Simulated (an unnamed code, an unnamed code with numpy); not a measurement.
Computed results, one entry a study.

```
CaC2: band edges, effective masses and transport
1.0
    -1.86655    2.42223    2.63039
     1.86655   -2.42223    2.63039
     1.86655    2.42223   -2.63039
Ca C
1 2
Direct
  0.00000 0.00000 0.00000
  0.37035 0.50000 0.87035
  0.62965 0.50000 0.12965
# method: DFT PBEsol, scalar-relativistic, plane waves, PAW
# program: the unnamed code and the unnamed code with numpy post-processing
# settings of one run: cutoff 420 eV, 10×10×10 k-mesh, fixed occupations, PAW set soft 2
# cost: 7 runs, 19 s in all on 1 × NVIDIA GB200 with 16 threads of Arm Neoverse V2, shared host (the runs of this entry)
# notes: Semilocal functionals usually give gaps that are too small, and light masses that are too light along with them.
# gap: 2.152 eV, indirect
# valence-band maximum: k = (0.27, -0.27, 0.27)
# conduction-band minimum: k = (0, 0, 0)
# electron masses (mₑ): 0.385, 0.574, 1.35
# hole masses (mₑ): 0.484, 1.95, 3.02
# hole valleys: 2
# Seebeck coefficient at 300 K, n-type 1e19 cm⁻³ (x, y, z): -246, -248, -254 µV/K
# Seebeck coefficient at 300 K, p-type 1e19 cm⁻³ (x, y, z): 403, 408, 396 µV/K
```

[Launcher and loader lines and one remark on files are left out of these logs.]

[Logs are printed without paths, hosts, clocks, repeated set-up lines and the standing remarks that a program may print on its own settings, such as how far it seeks lower states.]

[Hosts, paths, dates, database ids (printed as entryN), source tags and the programs' standing remarks are cut or masked in the printed files.]
